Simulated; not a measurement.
# Sharvin conductance of Ta (Im-3m)

Wanted: the ballistic conductance of Ta (Im-3m) along low-index directions, as a figure of merit for narrow wires.

Calculated with an electronic-structure code; plane-wave DFT, PBE, JTH PAW files; ballistic transport by layer matching (Landauer), zero bias.

Most raw output is cut from this account.

**1. Starting point**

Symmetry: Im-3m, No. 229, cubic system. The conventional cell has a = 3.303 Å, b = 3.303 Å, c = 3.303 Å, α = 90.00°, β = 90.00°, γ = 90.00°. Ta has 8 Ta at 2.86 Å nearest.

**2. Ground state**

A single point of the primitive cell comes first: the pressure and the density of states show where the cell and the Fermi level stand, and the states by energy give velocity sums over the whole Fermi surface.

Input file input.yaml:

```yaml
crystal:
  lattice:
    - [-1.65128, 1.65128, 1.65128]
    - [1.65128, -1.65128, 1.65128]
    - [1.65128, 1.65128, -1.65128]
  atoms:
    - { symbol: Ta, position: [0.0, 0.0, 0.0] }
hamiltonian:
  xc: pbe
  pseudopotentials: { kind: paw, source: jth }
scf:
  occupations: { method: fermi_dirac, width: 0.1 }
kpoints:
  mp_grid: { grid: [17, 17, 17] }
output:
  states_by_energy: { minimum_broadening: 0.025 }
  dos: { projected: false, e_range: [-8, 6], de: 0.05 }
  forces: true
  stress: true
  write_potential: true
  write_density: true
  volumetric_format: npy
  elf: true
```

Started as:

```bash
$ dft run input.yaml --threads 2 --pin off --max-ram 4096MiB --backend cpu --events-out ev --progress --plain --runs-dir out
```

Elapsed: 94 s, on 2 threads of Intel Xeon Platinum 8559C (Emerald Rapids), shared host; peak memory 1.1 GiB; 2.9 min of CPU time.

This step gave:

```
free energy             : -9893.0704 eV
energy at zero smearing : -9893.0490 eV
Fermi energy            : 18.32 eV
pressure                : 3.196 GPa
```

The density of states has structure finer than the step of the table below, so its rows give means over 0.25 eV, whole bins alone (the curve runs from -8 to 4.6 eV). Peaks (eV: height): -2.900: 1.25, -1.400: 2.85, -0.250: 2.18.

Cut short of the highest computed levels, where the bands run out. Table of density of states by energy, zero at the Fermi level; means over each step:

energy (eV), density of states (states/eV a cell) and a bar:
```
    -7.75       0.02 
    -7.50       0.04 
    -7.25       0.05 
    -7.00       0.06 #
    -6.75       0.08 #
    -6.50       0.09 #
    -6.25       0.10 #
    -6.00       0.12 #
    -5.75       0.13 ##
    -5.50       0.15 ##
    -5.25       0.17 ##
    -5.00       0.21 ###
    -4.75       0.25 ###
    -4.50       0.35 #####
    -4.25       0.61 #########
    -4.00       0.64 #########
    -3.75       0.68 ##########
    -3.50       0.78 ###########
    -3.25       0.88 #############
    -3.00       1.10 ################
    -2.75       1.06 ###############
    -2.50       0.65 #########
    -2.25       0.42 ######
    -2.00       0.36 #####
    -1.75       0.42 ######
    -1.50       2.03 ##############################
    -1.25       1.83 ###########################
    -1.00       1.39 ####################
    -0.75       1.31 ###################
    -0.50       1.48 ######################
    -0.25       1.95 #############################
     0.00       1.35 ####################
     0.25       1.00 ###############
     0.50       0.80 ############
     0.75       0.42 ######
     1.00       0.30 ####
     1.25       0.28 ####
     1.50       0.27 ####
     1.75       0.36 #####
     2.00       0.58 ########
     2.25       0.69 ##########
     2.50       0.74 ###########
     2.75       0.80 ############
     3.00       0.87 #############
     3.25       1.03 ###############
     3.50       1.11 ################
     3.75       1.14 #################
     4.00       1.15 #################
     4.25       1.04 ###############
```

Valence density in the ac plane of the conventional cell at fractional y = 0.000, with atoms of Ta within 0.2 Å of it. It is the smooth field of the valence electrons, not physical close to the nuclei.

Ten even steps from '0' (0.2 e/Å³) to '9' (7.1 e/Å³), each cell a mean:
```
97420000000258
65310000000145
32100000000012
10000000000000
00000000000000
00000000000000
00000000000000
00000000000000
00000000000000
00000000000000
22100000000012
54210000000134
87420000000257
98520000001369
```
Columns run along a (3.3 Å), rows up along c (3.3 Å), edges of the conventional cell, whose origin can differ from the input's. Atoms in or near the plane, at fractional coordinates: Ta at (0.00, 0.00).

Electrostatic potential energy in the ac plane of the conventional cell at fractional y = 0.000, with atoms of Ta within 0.2 Å of it. With pseudopotentials it is smooth inside the atoms' cores, unlike the true potential.

Values in eV, 14 rows by 14 columns, each cell a mean:
```
104  95  50   8   5  15  18  20  18  12   3  17  68  99
 80  62  25   3   8  16  19  20  18  14   5   6  37  68
 23  14   4   6  13  17  20  20  19  16  11   4   6  17
  2   3   7  12  16  19  20  20  20  18  15  11   5   3
 11  12  15  17  19  20  20  20  20  19  18  16  14  12
 17  18  19  19  20  20  20  20  20  20  20  19  18  18
 19  20  20  20  20  20  20  20  20  20  20  20  20  20
 18  19  19  20  20  20  20  20  20  20  20  20  19  18
 14  15  16  18  19  20  20  20  20  20  19  17  16  15
  4   6  10  14  17  19  20  20  20  19  16  13   8   5
 12   7   3   8  14  18  20  20  19  17  12   6   3   8
 60  45  15   3  10  16  19  20  19  15   7   4  25  50
103  90  45   7   6  15  19  20  18  12   3  14  62  95
105 103  60  12   4  14  18  19  17  11   2  23  80 104
```
Columns run along a (3.3 Å; values clipped at the 3rd and 97th percentile), rows up along c (3.3 Å), edges of the conventional cell, whose origin can differ from the input's. Atoms in or near the plane, at fractional coordinates: Ta at (0.00, 0.00).

ELF in the ac plane of the conventional cell at fractional y = 0.000, with atoms of Ta within 0.2 Å of it. It is the smooth field of the valence electrons, not physical close to the nuclei.

Ten even steps from '0' (0.19) to '9' (0.53), each cell a mean:
```
75431046302445
44541257512544
34532489732454
22224799963222
00146888986310
23589877899753
56899866789976
34689876789854
00257888887420
11124799964211
34422589842343
34541268512554
64441046302445
96331035202347
```
Columns run along a (3.3 Å), rows up along c (3.3 Å), edges of the conventional cell, whose origin can differ from the input's. Atoms in or near the plane, at fractional coordinates: Ta at (0.00, 0.00).

The pressure of 3.2 GPa shows that this functional would expand the cell, by an amount that the stiffness sets; the lattice is kept as given.

**3. Current along the normal of (100)**

The cell is set up so that its first two vectors span the (100) plane. A perfect crystal passes every channel, so the count of right-moving states at the Fermi level is the result. The mesh across the current, 26×26, is finer than the density's, because channels open and close sharply across the zone. Energies from -0.27 to 0.27 eV in steps of 0.036 eV cover the slope of the Fermi function at 300 K, so the program can form a conductance.

System of this step: Ta. Symmetry: Im-3m, No. 229, cubic system. Conventional cell: a = 3.303 Å, b = 3.303 Å, c = 3.303 Å, α = 90.00°, β = 90.00°, γ = 90.00°. Nearest to Ta lie 8 Ta at 2.86 Å. built on the (1 0 0) plane.

input.yaml, the sections that differ from step 2:

```yaml
crystal:
  lattice:
    - [3.30256, 0.0, 0.0]
    - [0.0, 3.30256, 0.0]
    - [0.0, 0.0, 3.30256]
  atoms:
    - { symbol: Ta, position: [0.0, 0.0, 0.0] }
    - { symbol: Ta, position: [0.5, 0.5, 0.5] }
kpoints:
  mp_grid: { grid: [12, 12, 12] }
output:
  transmission:
    leads: [[0, 0]]
    kmesh: [26, 26]
    e_range: [-0.27, 0.27]
    de: 0.036
# hamiltonian, scf: as in step 2
```

Wall time 19 min (2 threads); peak memory 0.88 GiB.

This step gave:

- free energy: -19786.1382 eV
- energy at zero smearing: -19786.0944 eV
- cell area: 10.91 Å²
- ballistic conductance of the lead: 1.78e15 S/m²
- estimated errors of the lead's conductance: 0, 2.9, 1.3 % (band edges, k-mesh, distance from neutral)
- lead conductance per cell: 2.512 G₀

Per spin. The open channels, zone mean, lead by energy, zero at the Fermi level:

| energy (eV) | open channels, zone mean, lead |
| --- | --- |
| -0.270 | 3.06 |
| -0.234 | 3.02 |
| -0.198 | 2.92 |
| -0.162 | 2.82 |
| -0.126 | 2.79 |
| -0.090 | 2.70 |
| -0.054 | 2.57 |
| -0.018 | 2.54 |
| 0.018 | 2.49 |
| 0.054 | 2.43 |
| 0.090 | 2.32 |
| 0.126 | 2.26 |
| 0.162 | 2.21 |
| 0.198 | 2.16 |
| 0.234 | 2.10 |
| 0.270 | 2.01 |

Open channels over k1 and k2. At -0.0180 eV from the Fermi level (the log's summary may quote the solved energy on the other side of it).

Ten even steps from '0' (0.00) to '9' (5.00):
```
44444244688888888864424444
44444204668888888664024444
44442202668999998662022444
44422022269999999622202244
42220222246999996422220222
44002222446666666442222004
44422224446666666444222244
46662244466666666644422666
88666444666666666664446668
88889666666222226666669888
88899966662222222666699988
88899966662222222666699988
88899966662222222666699988
88899966662222222666699988
88899966662222222666699988
88889666666222226666669888
88666444666666666664446668
46662244466666666644422666
44422224446666666444222244
44002222446666666442222004
42220222246999996422220222
44422022269999999622202244
44442202668999998662022444
44444204668888888664024444
44444244688888888864424444
44444444488888888844444444
```
Columns: k1 (b1) from -0.5 to 0.462; rows upwards: k2 (b2) from -0.5 to 0.462.

K parallel (0, 0); listed up to 1.5 Å⁻¹. Im kz of the slowest decaying states against energy, zero at the Fermi level:

| energy (eV) | decay 1 (Å⁻¹) | decay 2 (Å⁻¹) | decay 3 (Å⁻¹) | decay 4 (Å⁻¹) |
| --- | --- | --- | --- | --- |
| -0.270 | 0.366 | 0.567 | 0.579 | 0.971 |
| -0.234 | 0.367 | 0.558 | 0.569 | 0.967 |
| -0.198 | 0.368 | 0.550 | 0.558 | 0.963 |
| -0.162 | 0.369 | 0.540 | 0.547 | 0.959 |
| -0.126 | 0.370 | 0.531 | 0.537 | 0.955 |
| -0.090 | 0.371 | 0.521 | 0.525 | 0.952 |
| -0.054 | 0.371 | 0.511 | 0.514 | 0.948 |
| -0.018 | 0.372 | 0.500 | 0.502 | 0.944 |
| 0.018 | 0.373 | 0.489 | 0.490 | 0.940 |
| 0.054 | 0.373 | 0.478 | 0.478 | 0.936 |
| 0.090 | 0.374 | 0.465 | 0.466 | 0.932 |
| 0.126 | 0.374 | 0.452 | 0.454 | 0.928 |
| 0.162 | 0.375 | 0.439 | 0.441 | 0.924 |
| 0.198 | 0.376 | 0.425 | 0.428 | 0.920 |
| 0.234 | 0.376 | 0.410 | 0.413 | 0.916 |
| 0.270 | 0.376 | 0.395 | 0.398 | 0.912 |

The program's largest error estimate for it is 2.9 %, from the k-mesh.

By hand: G/A = G0 N/A = 7.748×10⁻⁵ S × 2.512 / 10.91×10⁻²⁰ m² = 1.78×10¹⁵ S/m², with N the thermal mean of the channels per spin.

**4. Current along the normal of (110)**

The cell is set up so that its first two vectors span the (110) plane. A perfect crystal passes every channel, so the count of right-moving states at the Fermi level is the result.

This run holds the same structure in another cell (a 3.303 → 2.860 Å, b 3.303 → 2.860 Å, c 3.303 → 4.671 Å, γ 90.0 → 109.5°).

input.yaml, the sections that differ from step 3:

```yaml
crystal:
  lattice:
    - [2.8601008575, 0.0, 0.0]
    - [-0.9533669525, 2.6965289483, 0.0]
    - [0.0, 0.0, 4.6705251426]
  atoms:
    - { symbol: Ta, position: [0.0, 0.0, 0.0] }
    - { symbol: Ta, position: [0.5, 0.5, 0.5] }
kpoints:
  mp_grid: { grid: [15, 15, 9] }
output:
  transmission:
    leads: [[0, 0]]
    kmesh: [30, 30]
    e_range: [-0.27, 0.27]
    de: 0.036
# hamiltonian, scf: as in step 3
```

Wall time 23 min (2 threads); peak memory 1 GiB.

This step gave:

| Item | Value |
| --- | --- |
| free energy | -19786.1383 eV |
| energy at zero smearing | -19786.0946 eV |
| cell area | 7.712 Å² |
| ballistic conductance of the lead | 1.74e15 S/m² |
| estimated errors of the lead's conductance | 0, 3.7, 1.5 % (band edges, k-mesh, distance from neutral) |
| lead conductance per cell | 1.730 G₀ |

Per spin. Table of open channels, zone mean, lead by energy, zero at the Fermi level:

| energy (eV) | open channels, zone mean, lead |
| --- | --- |
| -0.270 | 2.07 |
| -0.234 | 2.04 |
| -0.198 | 1.99 |
| -0.162 | 1.94 |
| -0.126 | 1.84 |
| -0.090 | 1.82 |
| -0.054 | 1.79 |
| -0.018 | 1.76 |
| 0.018 | 1.73 |
| 0.054 | 1.64 |
| 0.090 | 1.60 |
| 0.126 | 1.54 |
| 0.162 | 1.53 |
| 0.198 | 1.49 |
| 0.234 | 1.44 |
| 0.270 | 1.38 |

Open channels over k1 and k2. At -0.0180 eV from the Fermi level (the log's summary may quote the solved energy on the other side of it).

Values, 12 rows by 16 columns, each cell a mean:
```
2.00 2.00 2.00 1.20 1.20 0.99 1.52 2.00 2.00 2.00 2.65 1.61 1.00 1.67 2.00 2.00
2.00 2.00 2.00 1.20 1.20 1.73 0.29 1.20 2.00 2.32 2.97 2.04 1.00 1.19 1.84 2.00
1.00 1.00 1.00 1.00 1.25 1.89 1.41 0.40 0.40 0.93 1.20 1.04 1.00 1.00 1.00 1.00
1.21 1.32 1.80 1.48 2.24 2.51 2.40 2.40 2.80 2.43 2.05 1.73 1.11 1.64 2.55 1.80
2.00 1.25 0.37 0.64 2.53 2.19 2.84 3.00 3.00 3.00 2.87 2.12 1.23 2.13 2.56 2.19
2.00 2.00 1.60 0.16 1.55 2.80 3.00 3.00 3.00 3.00 3.00 2.63 0.64 1.33 2.00 2.00
2.00 2.00 2.17 0.71 1.71 2.80 3.00 3.00 3.00 3.00 2.93 2.27 0.64 0.21 1.84 2.00
2.19 2.77 2.97 1.40 1.73 2.19 2.84 3.00 3.00 2.84 2.19 2.64 2.13 1.07 0.99 0.83
1.00 1.32 1.53 1.00 1.08 1.67 1.80 1.91 1.81 1.92 2.75 2.11 1.32 1.27 1.40 1.40
1.40 1.40 1.05 1.00 1.00 1.53 1.75 0.89 0.43 0.00 1.31 1.41 1.00 1.27 1.40 1.40
2.00 2.00 1.87 1.12 1.32 2.87 2.61 2.00 2.00 1.68 0.69 1.65 1.00 1.67 2.00 2.00
2.00 2.00 2.00 1.20 1.00 2.01 2.08 2.00 2.00 2.00 1.39 1.28 1.00 1.67 2.00 2.00
```
Columns: k1 (b1) from -0.5 to 0.467; rows upwards: k2 (b2) from -0.5 to 0.467.

K parallel (0, 0); listed up to 1.5 Å⁻¹. Im kz of the slowest decaying states against energy, zero at the Fermi level:

| energy (eV) | decay 1 (Å⁻¹) | decay 2 (Å⁻¹) | decay 3 (Å⁻¹) | decay 4 (Å⁻¹) |
| --- | --- | --- | --- | --- |
| -0.270 | 0.105 | 0.402 | 0.797 | 1.18 |
| -0.234 | 0.0839 | 0.395 | 0.789 | 1.18 |
| -0.198 | 0.0551 | 0.388 | 0.781 | 1.18 |
| -0.162 | 0.380 | 0.772 | 1.17 | - |
| -0.126 | 0.373 | 0.764 | 1.17 | - |
| -0.090 | 0.365 | 0.755 | 1.17 | - |
| -0.054 | 0.357 | 0.746 | 1.16 | - |
| -0.018 | 0.349 | 0.737 | 1.16 | - |
| 0.018 | 0.340 | 0.728 | 1.16 | - |
| 0.054 | 0.332 | 0.718 | 1.15 | - |
| 0.090 | 0.323 | 0.709 | 1.15 | - |
| 0.126 | 0.314 | 0.699 | 1.15 | - |
| 0.162 | 0.304 | 0.688 | 1.14 | - |
| 0.198 | 0.295 | 0.678 | 1.14 | - |
| 0.234 | 0.285 | 0.667 | 1.14 | - |
| 0.270 | 0.274 | 0.655 | 1.13 | - |

The ballistic conductance of the lead is 1.7e15 S/m², 2.6 % under the 1.8e15 S/m² of the last finished run, within the error estimates, leads' steps apart, of 2.9 and 3.7 %.

**5. Current along the normal of (111)**

The cell is set up so that its first two vectors span the (111) plane. A perfect crystal passes every channel, so the count of right-moving states at the Fermi level is the result.

System of this step: Ta. It takes space group Im-3m (No. 229, cubic). Conventional cell: a = 3.303 Å, b = 3.303 Å, c = 3.303 Å, α = 90.00°, β = 90.00°, γ = 90.00°. Nearest to Ta lie 8 Ta at 2.86 Å. built on the (1 1 1) plane.

input.yaml, the sections that differ from step 4:

```yaml
crystal:
  lattice:
    - [4.6705251426, 0.0, 0.0]
    - [-2.3352625713, 4.0447934225, 0.0]
    - [0.0, 0.0, 2.8601008575]
  atoms:
    - { symbol: Ta, position: [0.0, 0.0, 0.0] }
    - { symbol: Ta, position: [0.3333333333, 0.6666666667, 0.3333333333] }
    - { symbol: Ta, position: [0.6666666667, 0.3333333333, 0.6666666667] }
kpoints:
  mp_grid: { grid: [10, 10, 14] }
output:
  transmission:
    leads: [[0, 0]]
    kmesh: [20, 20]
    e_range: [-0.27, 0.27]
    de: 0.036
# hamiltonian, scf: as in step 4
```

Run time: 11 min. Hardware: 2 threads; peak memory 1.8 GiB.

The run was cut off at the time limit after its SCF cycle had converged; no result of it is taken.

The program's message: “Error: SIGTERM received: cancelled by the caller after 91 completed steps of the transmission, in an analysis behind the self-consistent cycle: that cycle's result was reported, and what else the deck …”

**6. Figures of merit**

This step: plane-wave DFT, PBE, JTH PAW files; ballistic transport by layer matching (Landauer), zero bias; Drude sums at 300 K from the states by energy.

This step gave:

- neutral level: -0.01988 eV from the run's Fermi level
- DOS at the Fermi level: 1.286 states/eV a cell
- DOS at the Fermi level per atom: 1.286 states/eV an atom
- plasma energies: 8.862, 8.862, 8.862 eV
- r.m.s. Fermi speed: 648678 m/s
- resistivity × relaxation time, principal values: 6.23e-22, 6.23e-22, 6.23e-22 Ω m s
- resistivity × relaxation time: 6.23e-22 Ω m s

Conductivity over relaxation time, 300 K, Cartesian axes of the cell (S/(m s)):

```
1605009999999999934464                  -2855                   2855
                 -2855 1605009999999999934464                   2855
                  2855                   2855 1605009999999999934464
```

Table of density of states, thermal kernel of 300 K by energy, zero at the neutral level; read off at these points:

energy (eV), density of states, thermal kernel of 300 K (states/eV a cell) and a bar from the least value:
```
    -1.50       2.02 ########################
    -1.40       2.48 ##############################
    -1.30       2.06 ########################
    -1.20       1.64 ##################
    -1.10       1.44 ################
    -1.00       1.35 ##############
    -0.90       1.31 ##############
    -0.80       1.33 ##############
    -0.65       1.38 ###############
    -0.55       1.42 ###############
    -0.45       1.56 #################
    -0.35       1.96 #######################
    -0.30       2.05 ########################
    -0.25       1.95 #######################
    -0.15       1.65 ###################
    -0.05       1.38 ###############
     0.00       1.29 ##############
     0.05       1.21 #############
     0.15       1.09 ###########
     0.25       0.99 ##########
     0.35       0.91 ########
     0.45       0.84 #######
     0.55       0.78 #######
     0.65       0.68 #####
     0.80       0.38 #
     0.90       0.35 #
     1.00       0.33 
     1.10       0.32 
     1.20       0.31 
     1.30       0.31 
     1.40       0.30 
     1.50       0.30
```

Table of squared plasma energy, xx = yy = zz by chemical potential, zero at the neutral level:

| chemical potential (eV) | squared plasma energy, xx = yy = zz (eV²) |
| --- | --- |
| -1.50 | 33.1 |
| -1.40 | 39.8 |
| -1.35 | 42.2 |
| -1.25 | 45.3 |
| -1.20 | 46.5 |
| -1.10 | 48.5 |
| -1.00 | 50.8 |
| -0.95 | 52.0 |
| -0.85 | 54.4 |
| -0.75 | 56.3 |
| -0.70 | 56.8 |
| -0.60 | 57.0 |
| -0.55 | 57.0 |
| -0.45 | 60.7 |
| -0.35 | 70.7 |
| -0.30 | 75.3 |
| -0.20 | 80.0 |
| -0.10 | 80.2 |
| -0.05 | 79.6 |
| 0.00 | 78.5 |
| 0.05 | 77.3 |
| 0.10 | 75.8 |
| 0.20 | 72.3 |
| 0.30 | 68.1 |
| 0.35 | 65.9 |
| 0.45 | 60.9 |
| 0.55 | 55.4 |
| 0.60 | 52.4 |
| 0.70 | 46.7 |
| 0.75 | 44.7 |
| 0.85 | 41.7 |
| 0.95 | 39.6 |
| 1.00 | 38.7 |
| 1.10 | 37.3 |
| 1.20 | 36.5 |
| 1.25 | 36.2 |
| 1.35 | 36.1 |
| 1.40 | 36.2 |
| 1.50 | 36.9 |

The last column is rho x lambda for a spherical Fermi surface alone. Sharvin, by row:

| run | G per area (S/m²) | 0.75 / (G per area) (Ω m²) |
| --- | --- | --- |
| hkl100 | 1.78e15 | 4.20e-16 |
| hkl110 | 1.74e15 | 4.32e-16 |

**7. Outcome**

* Sharvin conductance along the normal of (100): 1.8e15 S/m²
* Sharvin conductance along the normal of (110): 1.7e15 S/m²
* DOS at the Fermi level per atom: 1.29 states/eV an atom
* r.m.s. Fermi speed: 6.5e5 m/s
* resistivity × relaxation time: 6.2e-22 Ω m s

In words: Ta (Im-3m) conducts ballistically at 1.7 to 1.8×10¹⁵ S/m², above copper's free-electron value, G0 k_F²/4π = 1.14×10¹⁵ S/m² for k_F = 1.36 Å⁻¹. The mean over these directions is 1.8×10¹⁵ S/m²; for a spherical Fermi surface 3/(4 G/A) would give ρλ = 4.3×10⁻¹⁶ Ω m², and narrow wires want a small ρλ. The best direction conducts 2.7 % more than the worst; with an error estimate of up to 3.7 % on each value, that isn't resolved. This Fermi surface has several sheets, so the spherical formula is a guide alone. Not obtained: the (111) direction, whose run ended before the conductance. With the measured resistivity, 13.5 µΩ cm at 300 K (CRC Handbook of Chemistry and Physics, 84th ed., 2003, Electrical Resistivity of Pure Metals), ρτ gives a relaxation time of 4.6 fs and a mean free path near 3.0 nm. A ballistic conductance counts channels; it says nothing of how often electrons scatter. Spin-orbit coupling is left out, which matters for Ta.

[Logs are printed without paths, hosts, clocks, repeated set-up lines and the standing remarks that a program may print on its own settings, such as how far it seeks lower states.]

[Hosts, paths, dates, database ids (printed as entryN), source tags and the programs' standing remarks are cut or masked in the printed files.]
